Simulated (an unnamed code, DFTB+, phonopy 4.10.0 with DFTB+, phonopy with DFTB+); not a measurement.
# B2W (P6/mmm): a ladder of cost for phonons

What does a cheap method lose on the vibrations of B2W (P6/mmm)?

Method: DFT PBE, scalar-relativistic, plane waves, PAW (first level), in the unnamed code.

This is a report of a sequence of runs, with most program output left out.

### Step 1. Set-up

The structure is hexagonal, space group P6/mmm (No. 191). The conventional cell has a = 3.020 Å, b = 3.020 Å, c = 3.050 Å, α = 90.00°, β = 90.00°, γ = 120.00°. Nearest to B lie 3 B at 1.74 Å and 6 W at 2.32 Å. Nearest to W lie 12 B at 2.32 Å. Farther neighbours are not listed.

### Step 2. A probe with smearing

A cheap run with smearing and empty bands tells whether the crystal has a gap, which sets the smearing width and the k meshes later on.

Contents of input.yaml:

```yaml
crystal:
  lattice:
    - [3.02, 0.0, 0.0]
    - [-1.51, 2.61539672, 0.0]
    - [0.0, 0.0, 3.05]
  atoms:
    - { symbol: B, position: [0.33333333, 0.66666667, 0.5] }
    - { symbol: B, position: [0.66666667, 0.33333333, 0.5] }
    - { symbol: W, position: [0.0, 0.0, 0.0] }
kpoints:
  mp_grid: { grid: [9, 9, 6] }
hamiltonian:
  xc: pbe
scf:
  occupations: { method: gaussian, width: 0.1 }
output:
  forces: true
  stress: true
  eigenvalues: true
```

Run with:

```bash
dft run input.yaml --threads 2 --pin off --max-ram 5120MiB --backend cpu --events-out ev --progress --plain --runs-dir out
```

The job ended after 0.81 s (2 threads of Intel Xeon Platinum 8488C (Sapphire Rapids), shared host; peak memory 0.34 GiB).

Worked out from the results:

```yaml
pressure: 37.51 GPa
volume_per_atom: 8.030 Å³
gap_on_the_k_mesh: 0 eV
```

No gap opens on this mesh, so smearing is kept; the start stands at 38 GPa.

### Step 3. Rough relaxation

The start is far from rest, so a first relaxation with loose thresholds takes it most of the way.

Edit input.yaml of step 2 so:

```diff
@@ -19 +19,6 @@
   eigenvalues: true
+relax:
+  adjacent_minimum: "off"
+  f_tol: 0.05
+  max_steps: 80
+  cell: { stress_tol: 0.5 }
```

The job ended after 3.4 s (2 threads; peak memory 0.36 GiB).

Step by step:

| step | energy less that of the first step (eV) | largest force component (eV/Å) | pressure (GPa) | volume (Å³) |
| --- | --- | --- | --- | --- |
| 1 | 0.0000 | 0.0000 | 37.51 | 24.09 |
| 2 | -0.2909 | 0.0000 | 5.84 | 26.02 |
| 3 | -0.3290 | 0.0000 | -0.03 | 26.51 |
| 4 | -0.3424 | 0.0000 | -0.58 | 26.61 |
| 5 | -0.3431 | 0.0000 | 0.10 | 26.57 |
| 6* | -0.3502 | 0.0000 | 0.33 | 26.57 |

Relaxation steps marked * repeat the geometry before them on a plane-wave basis chosen anew for their cell, so energy and pressure can jump there.

The run keeps the 24 symmetry operations that it works with, so distortions that break them were not tested.

| conventional cell, symmetrised | before | after | change |
| --- | --- | --- | --- |
| a (Å) | 3.020 | 3.012 | -0.3 % |
| b (Å) | 3.020 | 3.012 | -0.3 % |
| c (Å) | 3.050 | 3.382 | +10.9 % |
| volume (Å³/atom) | 8.03 | 8.86 | +10.3 % |

Final coordinates:

```xyz
3
Lattice="3.0120 0.0000 0.0000 -1.5060 2.6085 0.0000 0.0000 0.0000 3.3817" Properties=species:S:1:pos:R:3 pbc="T T T"
B     0.0000    1.7390    1.6908
B     1.5060    0.8695    1.6908
W     0.0000    0.0000    0.0000
```

Worked out from the results:

- pressure: 0.3348 GPa
- volume per atom: 8.856 Å³

### Step 4. Relaxing the cell and atoms

Harmonic phonons need atoms free of forces, and the cell at zero pressure is wanted, so the reference level first brings cell and atoms to rest.

input.yaml, the sections that differ from step 3:

```yaml
crystal:
  lattice:
    - [3.0119960503, 0.0, 0.0]
    - [-1.5059980252, 2.6084650957, 0.0]
    - [0.0, 0.0, 3.3816894307]
  atoms:
    - { symbol: B, position: [0.3333333333, 0.6666666667, 0.5] }
    - { symbol: B, position: [0.6666666667, 0.3333333333, 0.5] }
    - { symbol: W, position: [0.0, 0.0, 0.0] }
kpoints:
  mp_grid: { grid: [15, 15, 12] }
relax:
  adjacent_minimum: "off"
  f_tol: 0.005
  max_steps: 80
  cell: { stress_tol: 0.05 }
# hamiltonian, scf, output: as in step 3
```

Wall time 7.7 s (2 threads); peak memory 0.44 GiB; 14 s of CPU time.

Step by step:

| step | energy less that of the first step (eV) | largest force component (eV/Å) | pressure (GPa) | volume (Å³) |
| --- | --- | --- | --- | --- |
| 1 | 0.0000 | 0.0000 | 0.39 | 26.57 |
| 2 | -0.0006 | 0.0000 | 0.18 | 26.58 |
| 3 | -0.0007 | 0.0000 | -0.01 | 26.58 |
| 4* | -0.0008 | 0.0000 | -0.01 | 26.58 |

Relaxation steps marked * repeat the geometry before them on a plane-wave basis chosen anew for their cell, so energy and pressure can jump there.

The run keeps the 24 symmetry operations that it works with, so distortions that break them were not tested.

| conventional cell, symmetrised | before | after | change |
| --- | --- | --- | --- |
| a (Å) | 3.012 | 3.021 | +0.3 % |
| b (Å) | 3.012 | 3.021 | +0.3 % |
| c (Å) | 3.382 | 3.364 | -0.5 % |
| volume (Å³/atom) | 8.86 | 8.86 | +0.1 % |

The relaxed structure:

```cif
data_structure
_symmetry_space_group_name_H-M 'P 1'
_symmetry_Int_Tables_number 1
_cell_length_a 3.0206
_cell_length_b 3.0206
_cell_length_c 3.3643
_cell_angle_alpha 90.000
_cell_angle_beta 90.000
_cell_angle_gamma 120.000
_cell_volume 26.58
loop_
_atom_site_label
_atom_site_type_symbol
_atom_site_fract_x
_atom_site_fract_y
_atom_site_fract_z
_atom_site_occupancy
B1 B 0.33333 0.66667 0.50000 1
B2 B 0.66667 0.33333 0.50000 1
W3 W 0.00000 0.00000 0.00000 1
```

Worked out from the results:

```
pressure        : -0.008473 GPa
volume per atom : 8.861 Å³
```

### Step 5. Tight relaxation

Linear response wants forces and stress near zero, so the relaxation is tightened. Mesh or smearing change with it, which can move the cell a little.

input.yaml, the sections that differ from step 4:

```yaml
crystal:
  lattice:
    - [3.020593622, 0.0, 0.0]
    - [-1.510296811, 2.6159108111, 0.0]
    - [0.0, 0.0, 3.3643314637]
  atoms:
    - { symbol: B, position: [0.3333333333, 0.6666666667, 0.5] }
    - { symbol: B, position: [0.6666666667, 0.3333333333, 0.5] }
    - { symbol: W, position: [0.0, 0.0, 0.0] }
scf:
  occupations: { method: methfessel_paxton, width: 0.15 }
relax:
  adjacent_minimum: "off"
  f_tol: 0.001
  max_steps: 60
  cell: { stress_tol: 0.01 }
# kpoints, hamiltonian, output: as in step 4
```

Run time: 7.1 s. Hardware: 2 threads; peak memory 0.44 GiB; 14 s of CPU time.

Little changed from the start: no atom moved by 0.005 Å and no cell edge by 0.1 %.

Numbers from this step:

```
pressure        : 2.40e-4 GPa
volume per atom : 8.860 Å³
```

The pressure is down to 2.4e-4 GPa, small enough for phonons.

### Step 6. Reference phonons by linear response

Linear response needs no supercell and no finite shift, so it serves as the reference.

Contents of input.yaml:

```yaml
crystal:
  lattice:
    - [3.0210689164, 0.0, 0.0]
    - [-1.5105344582, 2.6163224282, 0.0]
    - [0.0, 0.0, 3.3628147836]
  atoms:
    - { symbol: B, position: [0.3333333333, 0.6666666667, 0.5] }
    - { symbol: B, position: [0.6666666667, 0.3333333333, 0.5] }
    - { symbol: W, position: [0.0, 0.0, 0.0] }
kpoints:
  mp_grid: { grid: [15, 15, 12] }
hamiltonian:
  xc: pbe
scf:
  occupations: { method: methfessel_paxton, width: 0.15 }
output:
  eigenvalues: true
phonons:
  method: dfpt
  qmesh: [3, 3, 3]
  temperatures: { t_max: 1000, t_step: 50 }
  qpath:
    path:
      - [[0.0, 0.0, 0.0], [0.5, 0.0, 0.0], [0.33333333, 0.33333333, 0.0], [0.0, 0.0, 0.0], [0.0, 0.0, 0.5], [0.5, 0.0, 0.5], [0.33333333, 0.33333333, 0.5], [0.0, 0.0, 0.5]]
      - [[0.5, 0.0, 0.5], [0.5, 0.0, 0.0]]
      - [[0.33333333, 0.33333333, 0.5], [0.33333333, 0.33333333, 0.0]]
    npoints: 12
```

It took 4.7 min on 2 threads; peak memory 1.6 GiB; 9.2 min of CPU time.

Numbers from this step:

| Quantity | Value |
| --- | --- |
| sum-rule residual before enforcement | 4.76e-5 eV/Å² |
| lowest frequency on the path | -91.17 cm⁻¹ |
| share of modes beyond 3i cm⁻¹ on the dense interpolated mesh | 0.0981 |
| highest optical zone-centre mode (no LO-TO term) | 833.4 cm⁻¹ |
| lowest optical zone-centre mode | 178.5 cm⁻¹ |
| lowest mode on the q mesh (acoustic ones at the zone centre apart) | -91.17 cm⁻¹ |

Frequencies (cm⁻¹) at each irreducible wavevector; negative means imaginary. Frequencies by wavevector:

| q (fractions) | star | mode 1 | mode 2 | mode 3 | mode 4 | mode 5 | mode 6 | mode 7 | mode 8 | mode 9 |
| --- | --- | --- | --- | --- | --- | --- | --- | --- | --- | --- |
| 0 0 0 | 1 | 0 | 0 | 0 | 178.5 | 178.5 | 426.4 | 498.7 | 833.4 | 833.4 |
| 0 0 0.3333 | 2 | -59.52 | -59.52 | 69.84 | 348.7 | 348.7 | 429.4 | 516.8 | 810.8 | 810.8 |
| 0 0.3333 0 | 6 | 50.74 | 97.78 | 115.4 | 402.3 | 408.8 | 459.1 | 596.8 | 789.4 | 820.9 |
| 0 0.3333 0.3333 | 12 | -42.82 | 52.19 | 91.17 | 380.4 | 449.2 | 486.5 | 593.2 | 826.7 | 831.1 |
| 0.3333 0.3333 0 | 2 | -91.17 | 98.78 | 98.78 | 437 | 437 | 505.1 | 729.9 | 729.9 | 868.6 |
| 0.3333 0.3333 0.3333 | 4 | -48.62 | 92.15 | 92.15 | 481.1 | 481.1 | 553.1 | 688 | 688 | 827.4 |

No LO-TO term; unit eigenvectors of the mass-weighted matrix. Modes at Γ, with each element's share of the kinetic energy:

| mode | frequency (cm⁻¹) | B % | W % |
| --- | --- | --- | --- |
| 1 | 0.0 | 11 | 89 |
| 2 | 0.0 | 11 | 89 |
| 3 | 0.0 | 11 | 89 |
| 4 | 178.5 | 89 | 11 |
| 5 | 178.5 | 89 | 11 |
| 6 | 426.4 | 89 | 11 |
| 7 | 498.7 | 100 | 0 |
| 8 | 833.4 | 100 | 0 |
| 9 | 833.4 | 100 | 0 |

Displacements in mode 5 (178.5 cm⁻¹), the largest set to 1:
```
B1   1.00  0.00  0.00
B2   1.00  0.00  0.00
W3  -0.12  0.00  0.00
```

Displacements in mode 8 (833.4 cm⁻¹), the largest set to 1:
```
B1   1.00  0.00  0.00
B2  -1.00  0.00  0.00
W3   0.00  0.00  0.00
```

The lowest mode on the 3×3×3 mesh, acoustic ones at Γ apart, is imaginary, 91i cm⁻¹.

### Step 7. Forces on displaced supercells, DFTB+ GFN1-xTB

Moving one atom of a 3×3×3 supercell by 0.01 Å and reading all forces gives a row of force constants; symmetry keeps the number of cells small. Extended tight binding keeps a minimal basis and fitted matrix elements, to save cost against DFT; its parameters were fitted to molecules.

This step: GFN1-xTB tight binding, periodic (DFTB+ 25.1).

Contents of forces.py:

```python
import os
import numpy as np
from ase.io import read, write
from ase.units import Rydberg
from ase.calculators.dftb import Dftb
from glob import glob

def calculator(label):
    return Dftb(label=label, directory=label, kpts={'size': (5, 5, 4), 'gamma': True}, Hamiltonian_='xTB', Hamiltonian_Method='GFN1-xTB', Hamiltonian_SCCTolerance=1e-8, Hamiltonian_MaxSCCIterations=200, Hamiltonian_Filling='Fermi { Temperature [K] = 1160 }', Hamiltonian_Mixer='Broyden { MixingParameter = 0.1 }')

forces = []
for name in sorted(glob('POSCAR-*')):
    atoms = read(name, format='vasp')
    atoms.calc = calculator(name.replace('POSCAR', 'disp'))
    forces.append(atoms.get_forces())
    print(name, 'energy', round(atoms.get_potential_energy(), 6), 'eV  largest force', round(float(abs(forces[-1]).max()), 5), 'eV/A', flush=True)
np.save('forces.npy', np.array(forces))
```

Contents of POSCAR:

```
B  W 
 1.0000000000000000
     3.0210689163677262    0.0000000000000000    0.0000000000000000
    -1.5105344581838631    2.6163224281579764    0.0000000000000000
     0.0000000000000000    0.0000000000000000    3.3628147836459097
 B   W  
   2   1
Direct
  0.3333333333333333  0.6666666666666665  0.5000000000000000
  0.6666666666666665  0.3333333333333333  0.5000000000000000
 -0.0000000000000000 -0.0000000000000000  0.0000000000000000
```

Contents of displace.py:

```python
import phonopy
from phonopy.interface.calculator import read_crystal_structure, write_supercells_with_displacements
cell, info = read_crystal_structure('POSCAR', interface_mode='vasp')
ph = phonopy.Phonopy(cell, supercell_matrix=[3, 3, 3], primitive_matrix='P')
ph.generate_displacements(distance=0.01)
write_supercells_with_displacements('vasp', ph.supercell, ph.supercells_with_displacements)
ph.save('phonopy_disp.yaml')
print(len(ph.supercells_with_displacements), 'displaced supercells of', len(ph.supercell), 'atoms')
```

Run with:

```bash
python displace.py
OMP_NUM_THREADS=2 python forces.py
```

The largest force components lie between 0.068 and 0.094 eV/Å.

### Step 8. From forces to phonons, DFTB+ GFN1-xTB

Forces over shifts give the constants, symmetry fills in the rest, and the drift of the forces is removed so that the acoustic modes vanish at Γ. Only wavevectors that fit the supercell are exact.

Contents of phonons.py:

```python
import numpy as np
import phonopy

ph = phonopy.load('phonopy_disp.yaml', produce_fc=False, is_nac=False)
f = np.load('forces.npy')
ph.forces = f - f.mean(axis=1, keepdims=True)
ph.produce_force_constants()
ph.symmetrize_force_constants()
ph.run_mesh([3, 3, 3], is_gamma_center=True)
m = ph.get_mesh_dict()
for q, w, x in zip(m['qpoints'], m['weights'], m['frequencies']):
    print('q', np.round(q, 4), 'weight', w, 'THz', np.round(x, 3))
ph.run_mesh([15, 15, 15], is_gamma_center=True)
ph.run_thermal_properties(temperatures=[100, 300], cutoff_frequency=0.05)
for t, F, S, C in zip(*ph.thermal_properties.thermal_properties):
    print(f'T {t:.0f} K  F {F:.3f} kJ/mol  S {S:.3f} J/K/mol  Cv {C:.3f} J/K/mol')
```

Run with:

```bash
python phonons.py
```

Numbers from this step:

```yaml
share_of_modes_beyond_3i_cm_minus1_on_the_dense_interpolated_mesh: 0.1971
lowest_frequency_on_the_path: -98.91 cm⁻¹
highest_optical_zone_centre_mode_no_lo_to_term: 769.2 cm⁻¹
lowest_optical_zone_centre_mode: 215.3 cm⁻¹
lowest_mode_on_the_q_mesh_acoustic_ones_at_the_zone_centre_apart: -75.26 cm⁻¹
```

No LO-TO term; unit eigenvectors of the mass-weighted matrix. The modes at Γ (shares of kinetic energy by element, %):

| mode | frequency (cm⁻¹) | B % | W % |
| --- | --- | --- | --- |
| 1 | 0.0 | 11 | 89 |
| 2 | 0.0 | 11 | 89 |
| 3 | 0.0 | 11 | 89 |
| 4 | 215.3 | 89 | 11 |
| 5 | 215.3 | 89 | 11 |
| 6 | 444.5 | 100 | 0 |
| 7 | 526.6 | 89 | 11 |
| 8 | 769.2 | 100 | 0 |
| 9 | 769.2 | 100 | 0 |

Displacements in mode 4 (215.3 cm⁻¹), the largest set to 1:
```
B1   1.00 -0.10  0.00
B2   1.00 -0.10  0.00
W3  -0.12  0.01  0.00
```

Displacements in mode 6 (444.5 cm⁻¹), the largest set to 1:
```
B1   0.00  0.00  1.00
B2   0.00  0.00 -1.00
W3   0.00  0.00  0.00
```

Frequencies (cm⁻¹) at each irreducible wavevector; negative means imaginary. Frequencies by wavevector:

| q (fractions) | star | mode 1 | mode 2 | mode 3 | mode 4 | mode 5 | mode 6 | mode 7 | mode 8 | mode 9 |
| --- | --- | --- | --- | --- | --- | --- | --- | --- | --- | --- |
| 0 0 0 | 1 | 0 | 0 | 0 | 215.3 | 215.3 | 444.5 | 526.5 | 769.2 | 769.2 |
| 0.3333 0 0 | 6 | 59.88 | 79.46 | 81.4 | 349.3 | 428.7 | 476.6 | 503.1 | 699.7 | 740 |
| 0.3333 0.3333 0 | 2 | -55.18 | -55.18 | 88.11 | 414.6 | 446.9 | 446.9 | 654.7 | 654.7 | 744.3 |
| 0 0 0.3333 | 2 | -60.63 | -60.63 | 117.8 | 273.2 | 273.2 | 383.6 | 539.8 | 742.9 | 742.9 |
| 0.3333 0 0.3333 | 12 | -73.92 | -70.15 | -34.06 | 305.2 | 423 | 507.6 | 527.2 | 725.2 | 742.6 |
| 0.3333 0.3333 0.3333 | 4 | -75.26 | -75.26 | -50.11 | 471.4 | 509.5 | 509.5 | 593.4 | 593.4 | 728.3 |

Phonopy, no LO-TO term. The phonon branches at the labelled points (cm⁻¹):

| point | branch 1 | branch 2 | branch 3 | branch 4 | branch 5 | branch 6 | branch 7 | branch 8 | branch 9 |
| --- | --- | --- | --- | --- | --- | --- | --- | --- | --- |
| Γ | 0 | 0 | 0 | 215 | 215 | 444 | 527 | 769 | 769 |
| halfway | 60 | 69 | 86 | 310 | 419 | 438 | 487 | 723 | 746 |
| M | 49 | 67 | 84 | 385 | 414 | 474 | 595 | 663 | 739 |
| halfway | -23 | 27 | 87 | 400 | 426 | 465 | 616 | 668 | 742 |
| K | -55 | -55 | 88 | 415 | 447 | 447 | 655 | 655 | 744 |
| halfway | 54 | 77 | 81 | 333 | 439 | 461 | 477 | 715 | 742 |
| Γ | 0 | 0 | 0 | 215 | 215 | 444 | 527 | 769 | 769 |
| halfway | -41 | -41 | 112 | 254 | 254 | 405 | 532 | 752 | 752 |
| A | -78 | -78 | 112 | 292 | 292 | 361 | 550 | 734 | 734 |
| halfway | -91 | -76 | -71 | 293 | 401 | 448 | 528 | 746 | 747 |
| L | -99 | -79 | -78 | 282 | 487 | 514 | 635 | 663 | 736 |
| halfway | -89 | -80 | -69 | 369 | 510 | 522 | 605 | 632 | 730 |
| H | -79 | -71 | -71 | 489 | 532 | 532 | 568 | 568 | 723 |
| halfway | -91 | -85 | -74 | 337 | 421 | 449 | 526 | 740 | 745 |
| A | -78 | -78 | 112 | 292 | 292 | 361 | 550 | 734 | 734 |
| jump to L | -99 | -79 | -78 | 282 | 487 | 514 | 635 | 663 | 736 |
| halfway | -55 | -29 | 41 | 338 | 463 | 473 | 621 | 665 | 737 |
| M | 49 | 67 | 84 | 385 | 414 | 474 | 595 | 663 | 739 |
| jump to H | -79 | -71 | -71 | 489 | 532 | 532 | 568 | 568 | 723 |
| halfway | -75 | -75 | 33 | 453 | 489 | 489 | 615 | 615 | 734 |
| K | -55 | -55 | 88 | 415 | 447 | 447 | 655 | 655 | 744 |

The phonon density of states has structure finer than the step of the table below, so its rows give means over 50 cm⁻¹, whole bins alone (the curve runs from -108 to 802 cm⁻¹). Peaks (cm⁻¹: height): B 475.9: 0.0225, 739.3: 0.0585; W -73.9: 0.0371, 80.8: 0.0193.

Phonopy on the run's constants, 21x21x17 mesh, Gaussian sigma 6.5 cm-1. Table of phonon density of states by wavenumber; means over each step; values in 1/cm⁻¹/cell:

| wavenumber (cm⁻¹) | B | W |
| --- | --- | --- |
| -50 | 6.9e-4 | 0.0214 |
| 0 | 1.4e-4 | 0.00465 |
| 50 | 5.1e-4 | 0.0153 |
| 100 | 1.6e-4 | 0.00612 |
| 150 | 0 | 4.0e-6 |
| 200 | 9.1e-5 | 8.0e-6 |
| 250 | 0.00162 | 6.8e-5 |
| 300 | 0.00801 | 9.8e-5 |
| 350 | 0.00801 | 1.2e-4 |
| 400 | 0.0105 | 1.3e-4 |
| 450 | 0.0171 | 2.6e-4 |
| 500 | 0.0196 | 6.9e-4 |
| 550 | 0.00753 | 1.6e-4 |
| 600 | 0.00576 | 5.2e-5 |
| 650 | 0.00529 | 4.4e-5 |
| 700 | 0.00894 | 5.5e-5 |
| 750 | 0.0256 | 9.7e-5 |

The thermal lines of the log leave the imaginary modes out and are not taken as results.

The top of the spectrum, reached at another wavevector, goes from 869 cm⁻¹ in the first level to 769 cm⁻¹ in the same cell, which was relaxed with PBE and not with GFN1-xTB.

### Step 9. Side by side: unnamed-code PBE and DFTB+ GFN1-xTB

Modes are matched by rank at each shared wavevector, so modes of unlike symmetry can be paired where their order differs.

Worked out from the results:

| Quantity | Value |
| --- | --- |
| root-mean-square difference | 71.71 cm⁻¹ |
| largest difference | 167.4 cm⁻¹ |
| root-mean-square difference on the path | 74 cm⁻¹ |
| largest difference on the path | 181.2 cm⁻¹ |

The 12 of 51 modes that differ most. Frequencies side by side:

| q (reciprocal lattice) | mode | unnamed-code PBE (cm⁻¹) | DFTB+ GFN1-xTB (cm⁻¹) |
| --- | --- | --- | --- |
| 0 0.3333 0 | 7 | 596.8 | 503.1 |
| 0 0.3333 0 | 8 | 789.4 | 699.7 |
| 0 0.3333 0.3333 | 2 | 52.19 | -70.15 |
| 0 0.3333 0.3333 | 3 | 91.17 | -34.06 |
| 0 0.3333 0.3333 | 8 | 826.7 | 725.2 |
| 0.3333 0.3333 0 | 2 | 98.78 | -55.18 |
| 0.3333 0.3333 0 | 9 | 868.6 | 744.3 |
| 0.3333 0.3333 0.3333 | 2 | 92.15 | -75.26 |
| 0.3333 0.3333 0.3333 | 3 | 92.15 | -50.11 |
| 0.3333 0.3333 0.3333 | 7 | 688 | 593.4 |
| 0.3333 0.3333 0.3333 | 8 | 688 | 593.4 |
| 0.3333 0.3333 0.3333 | 9 | 827.4 | 728.3 |

(Part 1 of 2 ends here.)

[Host names and launcher messages were left out of these logs when they were recorded.]

[Logs are printed without paths, hosts, clocks, repeated set-up lines and the standing remarks that a program may print on its own settings, such as how far it seeks lower states.]

[Hosts, paths, dates, database ids (printed as entryN), source tags and the programs' standing remarks are cut or masked in the printed files.]
